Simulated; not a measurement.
Computed results, one entry a study.

### How Ta (Im-3m) expands on warming

Symmetry: Im-3m, No. 229, cubic system. The conventional cell has a = 3.254 Å, b = 3.254 Å, c = 3.254 Å, α = 90.00°, β = 90.00°, γ = 90.00°. Ta has 8 Ta at 2.82 Å nearest.

```yaml
method: DFT LDA, scalar-relativistic, plane waves, PAW; PAW set soft_1
program: unnamed code
settings_of_one_run: cutoff 487.2 eV, 20×20×20 k-mesh, Methfessel-Paxton occupations, smearing width 0.2 eV, search for lower states off, highest temperature 1200 K, 4×4×4 q-mesh, PAW set soft 1
cost: 5 runs, 9.3 min in all on 8 threads of Arm Neoverse V1, shared host (the runs of this entry)
notes: The program’s warnings: thermal expansion settings.
settings_of_these_figures: LDA, 487.2 eV, k 20×20×20, q 4×4×4
volume_expansion_coefficient_at_298_k: 20.60 1e-6/K
c_p_at_298_k: 25.45 J/mol-atom/K
entropy_at_298_k: 42.30 J/mol-atom/K
isothermal_bulk_modulus_at_298_k: 211.4 GPa
grueneisen_parameter_at_298_k: 1.806
volume_at_298_k: 17.33 Å³/atom
principal_linear_expansion_coefficients_at_298_k: 6.866, 6.866, 6.866 1e-6/K
```

Near room temperature Ta expands by 20.6 × 10⁻⁶/K in volume by LDA, with C_P = 25.4 J/(mol K) per mole of atoms and B_T = 211 GPa. C_P at room temperature is 102 % of the classical 3R an atom. In this metal the study includes the electrons' free energy, which adds a term that grows with temperature, so the heat capacities need not level off at 3R.

[Logs are printed without paths, hosts, clocks, repeated set-up lines and the standing remarks that a program may print on its own settings, such as how far it seeks lower states.]

[Hosts, paths, dates, database ids (printed as entryN), source tags and the programs' standing remarks are cut or masked in the printed files.]

[A step with changed settings may run another functional than the one named; its input shows which.]
